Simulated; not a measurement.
# SnO2 (P4_2/mnm): Lu_Sn, q = +1, part 2 of 2

Aim: the structure, spin and electronic states of Lu_Sn in SnO2 (P4_2/mnm) with charge +1. The model is a cell of 72 host atoms with 1 Sn taken out and 1 Lu put in.

Plane-wave PAW DFT, r2SCAN; relaxation and single points of a defect supercell at fixed charge in a uniform background.

So far: Set-up; Relaxing the atoms, r2SCAN.

## (3) Single point

Level of this step: plane-wave PAW DFT, r2SCAN; single point of a charged defect supercell on the structure relaxed with r2SCAN; PAW set soft_1.

The relaxed structure is kept and the sampling changed to a 2×2×2 shifted mesh. This run also reports how far each state near the gap is spread, and the spin density at the nuclei.

The sampling is now a 2×2×2 shifted mesh.

The input, qp1_M2.point/input.yaml:

```yaml
crystal:
  checkpoint: "../qp1_M2.relax.run"
  host: checkpoint
total_charge: 1
basis:
  ecutwfc: 500
  xc_grid: 2
hamiltonian:
  xc: r2scan
  pseudopotentials: { kind: paw, paw: { folder: soft_1 } }
kpoints:
  mp_grid: { grid: [2, 2, 2], shift: [0.5, 0.5, 0.5] }
magnetization:
  spin_polarized: true
  initial_magnetization: 2
  spin_locking: { lock_magnetization: hard }
scf:
  occupations: { method: fermi_dirac, width: 0.01 }
  max_iter: 100
output:
  forces: true
  eigenvalues: true
  charged_corrections:
    epsilon: [4.6, 4.6, 4.91]
    static_epsilon: [13.48, 13.48, 10.42]
    defect_position: [0.5, 0.5, 0.666667]
  eigenstates: { localisation: true }
  populations: true
  efg: {}
  band_densities: [{ bands: [v1, v1] }, { bands: [c1, c1] }]
  write_density: true
  write_potential: true
  volumetric_format: npy
checkpoint:
  read: "../qp1_M2.relax.run"
  write: "../qp1_M2.point.run"
  compress: false
  write_wavefunctions: false
  write_every: 100000
```

The run is started by

```
$ dft run input.yaml --threads 4 --pin off --max-ram 15073MiB --backend cpu --events-out ev --progress --plain --runs-dir out
```

Numbers of over 12 decimals in the logs are rounded to 6 here.

The log of the run:

```text
[...]
crystal.checkpoint: the structure is that of <dir>, a `relax` run, at its step 6: its result, under r2scan at a charge of 1 e; 72 atoms read, 0 with a starting moment; crystal.structure_sha256 for this input is
Lu: projections on atomic orbitals take those of the free atom [Kr 4d10] 4f14 5s2 5p6 5d1 6s2, of charge +0.00 (hamiltonian.pseudopotentials.projection_atoms); the dataset's partial waves leave at most 4.6e-5 of an orbital's norm unspanned inside its sphere
Sn, Lu: output.efg is read without spin–orbit coupling, which moves field gradients at and beside such atoms by some per cent and up to a factor of two; PAW files take it under magnetization.noncollinear and magnetization.spin_orbit
[...]
Crystal: 72 atoms, lattice volume = 869.415 Å³
Basis set: ecut = 500 eV, 22119 PW (Γ), exchange–correlation on 144×144×144 points (8 copies of the dense FFT grid, shifted against one another)
Bands: 390, of which v1, the nominal top of the filled ones, is band 317 counted from 1 (316 counted from 0)
Symmetry: 1 space group operations
[...]
k-points: 4 of 8 (time reversal used)
[...]
Stability of the state it starts from, as read at its close in the collinear treatment: not read, because the mixer in use, unlike msr1, does not test its closes by its own steps (another_mixer); its run was given moments
Starting moments: Σ|m| = 2 μB on 72 of 72 sites; this step starts from the density that it was given
[...]
SCF iter  16: F=-180947.541370 eV  HF=-180947.541370 eV  |F-HF|=3.61e-9  |Δ(HF+E_count)|=   1.57e-9  Δρ=6.96e-7 (↑2.61e-7 ↓6.96e-7)  dr2=6.05e-9  dr2_τ=8.10e-11  dr2_m=6.61e-10  M=2.000 μB ∫|m|=2.318 μB  ethr=3.65e-12  ⟨swp⟩=7.8  Hψ=18732  notcnv=0
SCF 1 converged in 16 iterations: F = -180947.541370 eV  dr2 = 6.05e-9
[...]
this state was not tested for a lower state beside it, because the mixer in use, unlike msr1, does not test its closes by its own steps (another_mixer; see scf.mixing.algorithm and scf.lower_state_search)
SCF converged after 16 iterations
Magnetization: 2.0000 μB (318.0000 up, 316.0000 down)
Absolute magnetization: 2.3255 μB (∫|ρ↑−ρ↓|, with the PAW one-centre terms)
[...]
Per-site moments (μB) at R_I (Å): [(-0.000344195, 0.848060), (-0.000665052, 0.846530), (0.024254, 0.848229), [... 69 left out ...]
Free energy (F): -180947.541370 eV
[...]
Internal energy: -180947.534289 eV  (E = F + TS)
E sigma→0 (E₀):  -180947.537829 eV
Entropy (-TS):   -0.007081 eV (-0.098 meV/atom)
Fermi energy:    8.713322 (↑ 10.376737, ↓ 8.665751) eV
[...]
--- Forces (eV/Å), atoms counted from 1 ---
  atom   1  Sn    -0.02862627    -0.02139921    -0.01962463
  atom   2  Sn     0.00143094     0.00072165    -0.00180082
  [... 15 atoms left out ...]
  atom  18  O     -0.00781547    -0.01098923     0.00518559
  [... 9 atoms left out ...]
  atom  28  O      0.02198354    -0.02092113    -0.03582194
  [... 5 atoms left out ...]
  atom  34  O      0.02043504    -0.02012530     0.03512936
  [... 1 atom left out ...]
  atom  36  O      0.00151439    -0.00453968    -0.00127935
  [... 8 atoms left out ...]
  atom  45  O     -0.02003774     0.01738705    -0.03487038
  [... 5 atoms left out ...]
  atom  51  O     -0.01894263     0.01931915     0.03342530
  [... 4 atoms left out ...]
  atom  56  Sn    -0.01136914    -0.01917103    -0.02488883
  [... 5 atoms left out ...]
  atom  62  Sn     0.01709591     0.02500372     0.02556036
  [... 5 atoms left out ...]
  atom  68  Lu     0.00000719     0.00046631     0.00197739
  [... 2 atoms left out ...]
  atom  71  O      0.01151373     0.00942630    -0.00634685
  [... 1 atom left out ...]
  max |Σ_I F_I| component: 1.76e-3 eV/Å
--- PAW observables at the nuclei: V_zz in 10²¹ V/m², potentials from the cell's mean, atoms counted from 1 ---
  [... 34 lines on atoms farther from the defect left out ...]
  atom  18  O  V_zz =    -7.607356   η = 0.5110   by run symmetry: allowed
            electrostatic potential = -627.187024 V   contact ρ = 2155.844997 e/Å³   contact ρ_s (e/Å³): all electrons +0.145607, valence +0.325635
  [... 18 lines on atoms farther from the defect left out ...]
  atom  28  O  V_zz =    +6.637248   η = 0.2069   by run symmetry: allowed
[...]
atom  34  O  V_zz =    +6.709092   η = 0.1688   by run symmetry: allowed
[...]
atom  36  O  V_zz =    -8.990303   η = 0.1296   by run symmetry: allowed
[...]
atom  45  O  V_zz =    +6.715681   η = 0.1634   by run symmetry: allowed
[...]
atom  51  O  V_zz =    +6.633316   η = 0.2056   by run symmetry: allowed
[...]
atom  56  Sn V_zz =    -3.665067   η = 0.0510   by run symmetry: allowed
[...]
atom  62  Sn V_zz =    -3.667107   η = 0.0522   by run symmetry: allowed
[...]
atom  68  Lu V_zz =   +13.902683   η = 0.9783   by run symmetry: allowed
[...]
atom  71  O  V_zz =    -7.597347   η = 0.5108   by run symmetry: allowed
[...]
F Makov-Payne    = n/a  (the rows are of the electrons' constant alone; dft place-levels tells what screens the charge)
[...]
--- Band table (eV; the first three rows and the last of 8) ---
[...]
[... further k-points left out ...]
--- Löwdin populations: 72 sites ---
  site symbol       q [e]    m [muB]
     0     Sn     12.1307    -0.0047
     1     Sn     12.1275    -0.0039
  [... 15 atoms left out ...]
    17      O      6.7700     0.1137
  [... 9 atoms left out ...]
    27      O      6.7655     0.1490
  [... 5 atoms left out ...]
    33      O      6.7675     0.1442
  [... 1 atom left out ...]
    35      O      6.8413     0.0384
  [... 8 atoms left out ...]
    44      O      6.7677     0.1435
  [... 5 atoms left out ...]
    50      O      6.7656     0.1489
  [... 4 atoms left out ...]
    55     Sn     12.1127    -0.0097
  [... 5 atoms left out ...]
    61     Sn     12.1127    -0.0097
  [... 5 atoms left out ...]
    67     Lu     23.8487     0.0626
  [... 2 atoms left out ...]
    70      O      6.7699     0.1140
  [... 1 atom left out ...]
  spilling = 0.004797 (of n_electrons = 634.000000)
--- Band densities, each state counted as filled ---
  window                                       electrons  max residual (eV)  cut levels
  bands: [v1, v1]                    1.000000 + 1.000000             2.9e-8           0
  bands: [c1, c1]                    1.000000 + 1.000000             1.4e-4           0
```

It took 10 min on 4 threads of Arm Neoverse V2, shared host; peak memory 8.2 GiB; 41 min of CPU time.

Under r2SCAN at a 2×2×2 shifted mesh the largest force component on this structure is 0.07 eV/Å.

States next to the filling edge at the first k-point, on the run's own zero (eigenstates.tsv). The participation number counts the atoms that a state is spread over, of 72; bands count from 0.

| spin | band | energy (eV) | occupation | participation | largest share on | share |
| --- | --- | --- | --- | --- | --- | --- |
| down | 310 | 8.453 | 1.00 | 40.3 | O21 | 0.04 |
| down | 311 | 8.455 | 1.00 | 38.0 | O29 | 0.04 |
| down | 312 | 8.522 | 1.00 | 35.8 | O45 | 0.05 |
| down | 313 | 8.525 | 1.00 | 32.7 | O23 | 0.05 |
| down | 314 | 8.607 | 1.00 | 18.5 | O18 | 0.13 |
| down | 315 | 8.650 | 0.83 | 20.1 | O34 | 0.10 |
| down | 316 | 8.693 | 0.06 | 17.8 | Lu68 | 0.12 |
| down | 317 | 8.914 | 0.00 | 45.1 | O28 | 0.04 |
| down | 318 | 12.043 | 0.00 | 68.4 | Sn1 | 0.02 |
| down | 319 | 13.475 | 0.00 | 46.7 | Sn32 | 0.04 |
| down | 320 | 13.619 | 0.00 | 49.1 | Sn14 | 0.04 |
| up | 312 | 8.337 | 1.00 | 34.0 | Lu68 | 0.05 |
| up | 313 | 8.377 | 1.00 | 35.3 | O65 | 0.05 |
| up | 314 | 8.412 | 1.00 | 35.2 | O11 | 0.05 |
| up | 315 | 8.421 | 1.00 | 36.5 | O47 | 0.05 |
| up | 316 | 8.488 | 1.00 | 27.7 | Lu68 | 0.09 |
| up | 317 | 8.746 | 1.00 | 47.7 | O10 | 0.03 |
| up | 318 | 12.006 | 0.00 | 68.2 | Sn1 | 0.02 |
| up | 319 | 13.443 | 0.00 | 46.7 | Sn32 | 0.04 |
| up | 320 | 13.583 | 0.00 | 48.9 | Sn56 | 0.04 |
| up | 321 | 13.733 | 0.00 | 60.5 | Sn7 | 0.04 |
| up | 322 | 14.165 | 0.00 | 58.0 | Sn61 | 0.03 |

Valence electrons by atom (Löwdin), nearest atoms first, with the excess over far atoms of the same element, which can also hold differences between inequivalent host sites (the log counts sites from 0):

| atom | distance from the centre (Å) | electrons | excess |
| --- | --- | --- | --- |
| Lu68 | 0.01 | 23.849 | - |
| O71 | 2.13 | 6.770 | -0.078 |
| O18 | 2.14 | 6.770 | -0.078 |
| O34 | 2.16 | 6.767 | -0.081 |
| O51 | 2.16 | 6.766 | -0.082 |
| O28 | 2.17 | 6.766 | -0.083 |
| O45 | 2.17 | 6.768 | -0.080 |
| Sn56 | 3.21 | 12.113 | -0.016 |

The largest moments in the atoms' spheres: O28 0.13, O51 0.13, O34 0.12, O45 0.12, Lu68 0.10, O71 0.10 μB.

Isotropic hyperfine couplings from the contact spin densities (Fermi contact term with core polarisation, no dipolar part), the largest:

| atom | isotope | distance from the centre (Å) | contact spin density (e/Å³) | A (MHz) |
| --- | --- | --- | --- | --- |
| Sn56 | 119Sn | 3.21 | -0.530 | 65.8 |
| Sn62 | 119Sn | 3.23 | -0.529 | 65.7 |
| Sn61 | 119Sn | 3.75 | -0.497 | 61.7 |
| Sn13 | 119Sn | 3.76 | -0.496 | 61.5 |
| Sn67 | 119Sn | 3.75 | -0.493 | 61.3 |
| Sn7 | 119Sn | 3.76 | -0.492 | 61.1 |
| Sn49 | 119Sn | 3.74 | -0.420 | 52.2 |
| Sn25 | 119Sn | 3.75 | -0.420 | 52.2 |
| Sn31 | 119Sn | 3.74 | -0.414 | 51.4 |
| Sn43 | 119Sn | 3.75 | -0.413 | 51.3 |

Spin density in the ab plane at fractional z = 0.667, through the centre, with atoms of Sn and O and Lu within 0.45 Å of it.

Values in e/Å³, 13 rows by 16 columns, each cell a mean:
```
0.00 0.00 0.00 0.00 0.00 0.00 0.00 0.00 0.00 0.00 0.00 0.00 0.00 0.00 0.00 0.00
0.00 0.00 0.00 0.00 0.01 0.05 0.01 0.00 0.00 0.00 0.00 0.00 0.01 0.04 0.02 0.00
0.00 0.00 0.00 0.00 0.00 0.02 0.03 0.00 0.00 0.00 0.00 0.00 0.00 0.03 0.01 0.00
0.00 0.01 0.02 0.00 0.00 0.00 0.00 0.00 0.00 0.01 0.05 0.04 0.00 0.00 0.00 0.00
0.00 0.01 0.05 0.03 0.00 0.00 0.00 0.00 0.00 0.03 0.15 0.06 0.00 0.00 0.00 0.00
0.00 0.00 0.01 0.01 0.00 0.00 0.00 0.01 0.05 0.01 0.02 0.01 0.00 0.00 0.00 0.00
0.00 0.00 0.00 0.00 0.00 0.00 0.00 0.12 0.18 0.00 0.00 0.00 0.00 0.00 0.00 0.00
0.00 0.00 0.00 0.00 0.01 0.04 0.02 0.01 0.00 0.00 0.00 0.00 0.01 0.02 0.00 0.00
0.00 0.00 0.00 0.00 0.03 0.15 0.07 0.00 0.00 0.00 0.00 0.00 0.01 0.05 0.03 0.00
0.00 0.00 0.00 0.00 0.01 0.03 0.01 0.00 0.00 0.00 0.00 0.00 0.00 0.00 0.01 0.00
0.00 0.01 0.04 0.02 0.00 0.00 0.00 0.00 0.00 0.02 0.05 0.01 0.00 0.00 0.00 0.00
0.00 0.01 0.03 0.01 0.00 0.00 0.00 0.00 0.00 0.00 0.03 0.02 0.00 0.00 0.00 0.00
0.00 0.00 0.00 0.00 0.00 0.00 0.00 0.00 0.00 0.00 0.00 0.00 0.00 0.00 0.00 0.00
```
Columns run along a (9.5 Å), rows up along b (9.5 Å). Atoms in or near the plane, at fractional coordinates: Sn at (0.00, 0.00), O at (0.15, 0.15), O at (0.34, 0.34), Sn at (0.00, 0.50), O at (0.15, 0.65), O at (0.35, 0.85), Sn at (0.50, 0.00), O at (0.65, 0.15), O at (0.85, 0.35), Lu at (0.50, 0.50), O at (0.66, 0.66), O at (0.85, 0.85).

Electrostatic potential energy in the ab plane at fractional z = 0.667, through the centre, with atoms of Sn and O and Lu within 0.45 Å of it. With pseudopotentials it is smooth inside the atoms' cores, unlike the true potential.

Ten even steps from '_' (-32 eV) to '@' (16 eV), each cell a mean:
```
@@++--##@@@@@@@@@@@@##--++@@##--++%%@@@@@@@@@@%%++--##
----**%%@@@@@@@@@@%%##**----::==##%%@@@@@@@@%%####==::
**##%%@@@@@@@@%%==..::**##****%%%%@@@@@@@@**::..--####
@@@@@@@@@@@@@@##..____++@@@@@@@@@@@@@@@@@@==____::%%@@
@@@@@@@@@@@@@@%%==..--%%@@@@@@@@@@@@@@@@%%##::::++@@@@
@@@@@@@@@@@@%%%%%%%%@@@@@@@@@@@@@@@@@@%%%%%%%%%%@@@@@@
@@@@@@##++##%%%%@@@@@@@@@@@@@@@@%%++==##%%@@@@@@@@@@@@
@@@@##::__::##@@@@@@@@@@@@@@@@@@==____--%%@@@@@@@@@@@@
%%%%**..__::##@@@@@@@@%%%%%%%%%%==____==@@@@@@@@@@%%%%
==++##++--**@@@@@@@@%%##**==++####++++%%@@@@@@@@%%**==
++--==%%@@@@@@@@@@@@%%++______::**%%@@@@@@@@@@%%**--==
@@**--##@@@@@@@@@@@@##::________++%%@@@@@@@@@@%%++--@@
@@++--##@@@@@@@@@@@@##--______..++%%@@@@@@@@@@%%++--##
----**%%@@@@@@@@@@%%%%**--....==##%%@@@@@@@@%%####==::
**##%%@@@@@@@@%%==::--########%%%%@@@@@@@@**::..==####
@@@@@@@@@@@@@@**..__..**@@@@@@@@@@@@@@@@%%==____--%%@@
@@@@@@@@@@@@@@##::..--%%@@@@@@@@@@@@@@@@%%**::::**@@@@
@@@@@@@@@@@@%%%%%%##@@@@@@@@@@@@@@@@@@%%%%%%%%%%@@@@@@
@@@@@@##++##%%%%@@@@@@@@@@@@@@@@%%++++%%%%%%@@@@@@@@@@
@@@@**..__::##@@@@@@@@@@@@@@@@%%--____==%%@@@@@@@@@@@@
%%%%++..__::##@@@@@@@@@@%%%%%%%%--____==@@@@@@@@@@%%%%
==++**==--**@@@@@@@@%%##++====****==++%%@@@@@@@@%%**==
++--==%%@@@@@@@@@@@@%%==--++==--**%%@@@@@@@@@@%%**--==
@@**--##@@@@@@@@@@@@##--**@@@@==++%%@@@@@@@@@@%%++--@@
```
Columns run along a (9.5 Å; values clipped at the 3rd and 97th percentile), rows up along b (9.5 Å). Atoms in or near the plane, at fractional coordinates: Sn at (0.00, 0.00), O at (0.15, 0.15), O at (0.34, 0.34), Sn at (0.00, 0.50), O at (0.15, 0.65), O at (0.35, 0.85), Sn at (0.50, 0.00), O at (0.65, 0.15), O at (0.85, 0.35), Lu at (0.50, 0.50), O at (0.66, 0.66), O at (0.85, 0.85).

Valence density in the ab plane at fractional z = 0.667, through the centre, with atoms of Sn and O and Lu within 0.45 Å of it. It is the smooth field of the valence electrons, not physical close to the nuclei.

Ten steps, logarithmic in the rise over the least value, from '_' (0 e/Å³) to '@' (37 e/Å³), each cell a mean:
```
**++--______________..::++****==..____________....==**
==--..__________..::::::--==--::__________..::::::::--
..____________::==++==--....____________..--++++==::..
______________::++**++--..______________..--****++::__
______________::==++==::________________..::==++--..__
________....__....::....__________......__....::..____
____..::--::..__________________::----::..____________
__..--++**==::..______________..==****==::____________
__..--++**++::________________..==++**==..____________
::..::--==--..__________..::::::::----::..________....
++==::......__________::++##**==......__________..--++
##**--..____________..==##@@@@**::______________..==**
**++--______________..--##@@%%++::______________..==**
==--..__________..::::::--++==::__________..::::::::--
..____________::==++==::......__________..--++++--::..
____________..--++**++--..______________..==****==::__
____________..::==++==::________________..--==++--..__
________..____..::::::..__________....____..::::..____
____..::--::..________________..::----::..____________
__..--++**==::________________::==**++--..____________
__..--++**++::________________::==****--..____________
::::::--==--..__________..::::::--==--::__________....
++==::......__________::==++++--......__________..--++
##**--..______________--**####++..______________..==**
```
Columns run along a (9.5 Å), rows up along b (9.5 Å). Atoms in or near the plane, at fractional coordinates: Sn at (0.00, 0.00), O at (0.15, 0.15), O at (0.34, 0.34), Sn at (0.00, 0.50), O at (0.15, 0.65), O at (0.35, 0.85), Sn at (0.50, 0.00), O at (0.65, 0.15), O at (0.85, 0.35), Lu at (0.50, 0.50), O at (0.66, 0.66), O at (0.85, 0.85).

From the caveats of place-levels on the r2SCAN run of this state at a 2×2×2 shifted mesh, each cut to its opening words:

- charge +1 (2 μB): it parts from the run at its places by a charge that spreads by about 2.7 Å along one vector (1.7 Å or more is wide), by its potential at epsilon [4.6, 4.6, [...]
- charge +1 (2 μB): its moments are held at its close (magnetization.spin_locking), by a field of 0.040 eV a Bohr magneton, and its energy and levels are of the state that this [...]
- charge +1 (2 μB): flagged: stability check not made

## (4) Summary of results

- charge: +1
- total moment: 2.00 μB, locked in the input
- energy over the lowest state of this charge, uncorrected: 0.09 eV
- energy gained in the first finished relaxation of this state as set up: 1.96 eV, from the randomly displaced start
- largest displacement from the ideal sites: 0.11 Å
- neighbours of Lu68: O 2.14, O 2.14, O 2.17, O 2.17, O 2.17, O 2.17 Å
- move of Lu68 off its site: 0.00 Å
- states at the filling edge: filled in part
- largest moment in an atom's sphere: 0.13 μB on O28; 3 others come within a tenth of that

In words: At charge +1 the cell relaxes by 1.96 eV from its start (a figure that depends in part on that start) in its first finished relaxation; after the last one (r2SCAN) atoms stand up to 0.11 Å from the ideal sites. place-levels (r2SCAN) holds charge +1 at 0 μB (lowest) and 2 μB (0.13 eV over the lowest), and puts (+1/0) at 0.00 eV (with band filling) above the valence top, with a gap of 1.80 eV. Another run of this charge, with another spin or start, lies 0.09 eV lower under r2SCAN at a 2×2×2 shifted mesh, a margin that sampling or further relaxation can turn. The energy fell by 1.964 eV from the randomly displaced start; against the sites as typed, O28 ends farthest off, by 0.11 Å, once the mean shift is taken out. Under r2SCAN at a 2×2×2 shifted mesh, some levels at the filling edge are filled in part, under a smearing of 0.01 eV. Under r2SCAN the spin or a carrier reads as spread out; as far as it is, those hyperfine couplings shrink as the cell grows and aren't those of a centre alone. What this leaves open: r2SCAN makes the gap too small and tends to spread out bound carriers; spin–orbit coupling, which can matter with heavy atoms, is left out.

[Logs are printed without paths, hosts, clocks, repeated set-up lines and the standing remarks that a program may print on its own settings, such as how far it seeks lower states.]

[Hosts, paths, dates, database ids (printed as entryN), source tags and the programs' standing remarks are cut or masked in the printed files.]

[A defect's name tells the site on which it was built; relaxed atoms can leave that site.]

[For some hosts the program warned that the k-mesh of the response run may be too coarse for force constants and the static dielectric constant; such warnings are not shown here.]
